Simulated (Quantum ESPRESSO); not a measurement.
# Collinear magnetic orders of TiSe2 with Quantum ESPRESSO

A self-consistent run ends on one state, which hangs on the start. Several orders of TiSe2 are started in Quantum ESPRESSO and their energies compared.

Program: Quantum ESPRESSO 7.5. Level of theory: LDA with U = 3 eV on Ti d (ortho-atomic projectors); plane waves with GBRV 1.5 LDA potentials, no spin-orbit coupling. Results are calculated unless marked as measured.

## Step 1: The starting structure

It takes space group P-3m1 (No. 164, trigonal). Conventional cell: a = 3.536 Å, b = 3.536 Å, c = 6.004 Å, α = 90.00°, β = 90.00°, γ = 120.00°. Ti has 6 Se at 2.55 Å nearest. Nearest to Se lie 3 Ti at 2.55 Å. Farther neighbours and most contacts between anions are not listed.

The cell comes from the Crystallography Open Database.

## Step 2: Run 1, typed as ferro +

The signs are those of the starting moments on the seeded atoms, the atoms that are given a moment.

Input file pw.in:

```
&CONTROL
  calculation = 'scf'
  prefix = 'pwscf'
  outdir = './tmp'
  pseudo_dir = './pseudo'
  disk_io = 'nowf'
/
&SYSTEM
  ibrav = 0
  nat = 3
  ntyp = 2
  ecutwfc = 40
  ecutrho = 280
  nbnd = 20
  occupations = 'smearing'
  smearing = 'fd'
  degauss = 0.00367493
  nspin = 2
  starting_magnetization(1) = 0.0833
  starting_magnetization(2) = 0
/
&ELECTRONS
  conv_thr = 6d-09
  electron_maxstep = 150
  mixing_beta = 0.3
/
ATOMIC_SPECIES
Ti     47.8670 ti_lda_v1.4.uspp.F.UPF
Se     78.9710 se_lda_v1.uspp.F.UPF
CELL_PARAMETERS angstrom
   3.5360000000    0.0000000000    0.0000000000
  -1.7680000000    3.0622658278    0.0000000000
   0.0000000000    0.0000000000    6.0040000000
ATOMIC_POSITIONS crystal
Ti      0.0000000000    0.0000000000    0.0000000000
Se      0.3333333333    0.6666666667    0.2552000000
Se      0.6666666667    0.3333333333    0.7448000000
K_POINTS automatic
6 6 6 0 0 0
HUBBARD {ortho-atomic}
U Ti-3d 3.0000
```

Run with:

```bash
$ OMP_NUM_THREADS=1 mpirun -n 4 pw.x -nk 4 -in pw.in > pw.out
```

The program printed:

```text
Program PWSCF v.7.5 starts

     Message from routine setup:
     using ibrav=0 with symmetry is DISCOURAGED, use correct ibrav instead

     K-points division:     npool     =       4
     Subspace diagonalization in iterative solution of the eigenvalue problem:

     G-vector sticks info
     --------------------
     sticks:   dense  smooth     PW     G-vecs:    dense   smooth      PW
     Sum         859     499    151                34615    15087    2587

     Using Slab Decomposition

     bravais-lattice index     =            0
     lattice parameter (alat)  =       6.6821  a.u.
     unit-cell volume          =     438.7250 (a.u.)^3
     number of atoms/cell      =            3
     number of atomic types    =            2
     number of electrons       =        24.00
     number of Kohn-Sham states=           20
     kinetic-energy cutoff     =      40.0000  Ry
     charge density cutoff     =     280.0000  Ry
     scf convergence threshold =      6.0E-09
     mixing beta               =       0.3000
     number of iterations used =            8  plain     mixing
     Exchange-correlation= SLA  PZ   NOGX NOGC
                           (   1   1   0   0   0   0   0)
     Hubbard projectors: ortho-atomic
     Hubbard parameters of DFT+U (Dudarev formulation) in eV:
     U(Ti-3d) =  3.0000

     Internal variables: lda_plus_u =T, lda_plus_u_kind = 0

     Internal variables: orbital_resolved =F, hub_pot_fix =F, apply_U = F

     celldm(1)=   6.682072  celldm(2)=   0.000000  celldm(3)=   0.000000
     celldm(4)=   0.000000  celldm(5)=   0.000000  celldm(6)=   0.000000

     crystal axes: (cart. coord. in units of alat)
               a(1) = (   1.000000   0.000000   0.000000 )
               a(2) = (  -0.500000   0.866025   0.000000 )
               a(3) = (   0.000000   0.000000   1.697964 )

     reciprocal axes: (cart. coord. in units 2 pi/alat)
               b(1) = (  1.000000  0.577350 -0.000000 )
               b(2) = (  0.000000  1.154701  0.000000 )
               b(3) = (  0.000000 -0.000000  0.588941 )

     PseudoPot. # 1 for Ti read from file:
     ti_lda_v1.4.uspp.F.UPF
     Pseudo is Ultrasoft + core correction, Zval = 12.0
     Generated by new atomic code, or converted to UPF format
     Using radial grid of  851 points,  6 beta functions with:
                l(1) =   0
                l(2) =   0
                l(3) =   1
                l(4) =   1
                l(5) =   2
                l(6) =   2
     Q(r) pseudized with  6 coefficients,  rinner =    1.000   1.000   1.000
                                                       1.000   1.000

     PseudoPot. # 2 for Se read from file:
     se_lda_v1.uspp.F.UPF
     Pseudo is Ultrasoft + core correction, Zval =  6.0
     Generated by new atomic code, or converted to UPF format
     Using radial grid of  877 points,  6 beta functions with:
                l(1) =   0
                l(2) =   0
                l(3) =   1
                l(4) =   1
                l(5) =   2
                l(6) =   2
     Q(r) pseudized with  8 coefficients,  rinner =    1.300   1.300   1.300
                                                       1.300   1.300

     atomic species   valence    mass     pseudopotential
     Ti               12.00    47.86700     Ti( 1.00)
     Se                6.00    78.97100     Se( 1.00)

     Starting magnetic structure
     atomic species   magnetization
     Ti              0.083
     Se              0.000

     12 Sym. Ops., with inversion, found

   Cartesian axes

     site n.     atom                  positions (alat units)
         1        Ti     tau(   1) = (   0.0000000   0.0000000   0.0000000  )
         2        Se     tau(   2) = (  -0.0000000   0.5773503   0.4333204  )
         3        Se     tau(   3) = (   0.5000000   0.2886751   1.2646434  )

     number of k points=    34  Fermi-Dirac smearing, width (Ry)=  0.0037
                       cart. coord. in units 2pi/alat
        k(    1) = (   0.0000000   0.0000000   0.0000000), wk =   0.0046296
        k(    2) = (   0.0000000   0.0000000   0.0981568), wk =   0.0092593
        k(    3) = (   0.0000000   0.0000000   0.1963136), wk =   0.0092593
        k(    4) = (   0.0000000   0.0000000  -0.2944704), wk =   0.0046296
        k(    5) = (   0.0000000   0.1924501   0.0000000), wk =   0.0277778
        [... 29 further k-points ...]

     Dense  grid:    34615 G-vectors     FFT dimensions: (  36,  36,  64)

     Smooth grid:    15087 G-vectors     FFT dimensions: (  27,  27,  45)

     Check: negative core charge=   -0.000002
     Generating pointlists ...
     new r_m :   0.2978 (alat units)  1.9897 (a.u.) for type    1
     new r_m :   0.2978 (alat units)  1.9897 (a.u.) for type    2

     Initial potential from superposition of free atoms

     starting charge      22.9998, renormalised to      24.0000

     negative rho (up, down):  5.479E-04 4.626E-04

     STARTING HUBBARD OCCUPATIONS:

     =================== HUBBARD OCCUPATIONS ===================
     ------------------------ ATOM    1 ------------------------
     Tr[ns(  1)] (up, down, total) =   1.00000  0.00000  1.00000
     Atomic magnetic moment for atom   1 =   1.00000
     [... lines left out ...]
     Number of occupied Hubbard levels =    1.0000

     Atomic wfc used for Hubbard projectors are orthogonalized

     Starting wfcs are   18 randomized atomic wfcs +    2 random wfcs

     Self-consistent Calculation

     iteration #  1     ecut=    40.00 Ry     beta= 0.30
     Davidson diagonalization with overlap
     ethr =  1.00E-02,  avg # of iterations =  4.8

     =================== HUBBARD OCCUPATIONS ===================
     ------------------------ ATOM    1 ------------------------
     Tr[ns(  1)] (up, down, total) =   1.18611  0.81782  2.00393
     Atomic magnetic moment for atom   1 =   0.36828
     [... lines left out ...]
     Number of occupied Hubbard levels =    2.0039

     Threshold (ethr) on eigenvalues was too large:
     Diagonalizing with lowered threshold

     Davidson diagonalization with overlap
     ethr =  9.11E-04,  avg # of iterations =  1.0

     negative rho (up, down):  5.142E-04 4.972E-04

     total energy              =    -205.64703321 Ry
     estimated scf accuracy    <       0.23475544 Ry

     total magnetization       =     0.11 Bohr mag/cell
     absolute magnetization    =     0.56 Bohr mag/cell

     iteration #  2     ecut=    40.00 Ry     beta= 0.30
     Davidson diagonalization with overlap
     ethr =  9.78E-04,  avg # of iterations =  2.2

     negative rho (up, down):  4.500E-04 4.858E-04

     total energy              =    -205.66253035 Ry
     estimated scf accuracy    <       0.06233029 Ry

     total magnetization       =     0.16 Bohr mag/cell
     absolute magnetization    =     0.52 Bohr mag/cell

     iteration #  3     ecut=    40.00 Ry     beta= 0.30
     Davidson diagonalization with overlap
     ethr =  2.60E-04,  avg # of iterations =  2.8

     negative rho (up, down):  4.322E-04 4.893E-04

     total energy              =    -205.67007993 Ry
     estimated scf accuracy    <       0.06915018 Ry

     total magnetization       =     0.05 Bohr mag/cell
     absolute magnetization    =     0.35 Bohr mag/cell

     [... further iterations left out ...]

     iteration # 14     ecut=    40.00 Ry     beta= 0.30
     Davidson diagonalization with overlap
     ethr =  2.29E-09,  avg # of iterations =  6.2

     negative rho (up, down):  4.034E-04 4.036E-04

     total energy              =    -205.67824333 Ry
     estimated scf accuracy    <       0.00000005 Ry

     total magnetization       =     0.00 Bohr mag/cell
     absolute magnetization    =     0.00 Bohr mag/cell

     iteration # 15     ecut=    40.00 Ry     beta= 0.30
     Davidson diagonalization with overlap
     ethr =  2.13E-10,  avg # of iterations =  3.8

     negative rho (up, down):  4.033E-04 4.038E-04

     total energy              =    -205.67824339 Ry
     estimated scf accuracy    <       0.00000005 Ry

     total magnetization       =     0.00 Bohr mag/cell
     absolute magnetization    =     0.00 Bohr mag/cell

     iteration # 16     ecut=    40.00 Ry     beta= 0.30
     Davidson diagonalization with overlap
     ethr =  2.05E-10,  avg # of iterations =  1.4

     negative rho (up, down):  4.036E-04 4.035E-04

     total energy              =    -205.67824339 Ry
     estimated scf accuracy    <       0.00000001 Ry

     total magnetization       =     0.00 Bohr mag/cell
     absolute magnetization    =     0.00 Bohr mag/cell

     iteration # 17     ecut=    40.00 Ry     beta= 0.30
     Davidson diagonalization with overlap
     ethr =  5.23E-11,  avg # of iterations =  2.2

     negative rho (up, down):  4.035E-04 4.036E-04

     Magnetic moment per site  (integrated on atomic sphere of radius R)
     atom   1 (R=0.298)  charge=  9.8103  magn=  0.0000
     atom   2 (R=0.298)  charge=  3.9122  magn= -0.0000
     atom   3 (R=0.298)  charge=  3.9122  magn= -0.0000

     End of self-consistent calculation

     =================== HUBBARD OCCUPATIONS ===================
     ------------------------ ATOM    1 ------------------------
     Tr[ns(  1)] (up, down, total) =   1.13478  1.13472  2.26950
     Atomic magnetic moment for atom   1 =   0.00006
     [... lines left out ...]
     Number of occupied Hubbard levels =    2.2695

     [... lines left out ...]
     the Fermi energy is     7.9741 ev

!    total energy              =    -205.67824344 Ry
     estimated scf accuracy    <          4.7E-10 Ry
     smearing contrib. (-TS)   =      -0.00071532 Ry
     internal energy E=F+TS    =    -205.67752812 Ry

     The total energy is F=E-TS. E is the sum of the following terms:
     one-electron contribution =     -77.74855324 Ry
     hartree contribution      =      46.84453720 Ry
     xc contribution           =     -76.43300253 Ry
     ewald contribution        =     -98.52072960 Ry
     Hubbard energy            =       0.18022005 Ry

     total magnetization       =     0.00 Bohr mag/cell
     absolute magnetization    =     0.00 Bohr mag/cell

     convergence has been achieved in  17 iterations

=------------------------------------------------------------------------------=
   JOB DONE.
=------------------------------------------------------------------------------=
```

Run time: 15 s. Hardware: 4 MPI ranks of Intel Xeon Platinum 8559C (Emerald Rapids), shared host; peak memory 0.46 GiB.

The spin moment in the atom's sphere vanishes on all atoms.

Read from the output:

```yaml
smearing_term_ts: 0.009732 eV
magnetization: 0 μB
absolute_magnetization: 0 μB
final_state: non-magnetic
```

(Part 1 of 2 ends here.)

[Logs and program files are shortened in this print: banners, set-up blocks, solver, clock and traceback lines can be left out without a mark of their own.]

[Logs are printed without paths, hosts, clocks, repeated set-up lines and the standing remarks that a program may print on its own settings, such as how far it seeks lower states.]

[Hosts, paths, dates, database ids (printed as entryN), source tags and the programs' standing remarks are cut or masked in the printed files.]

[Where a cell is said to come from a database of computed structures, the database is the Materials Project.]
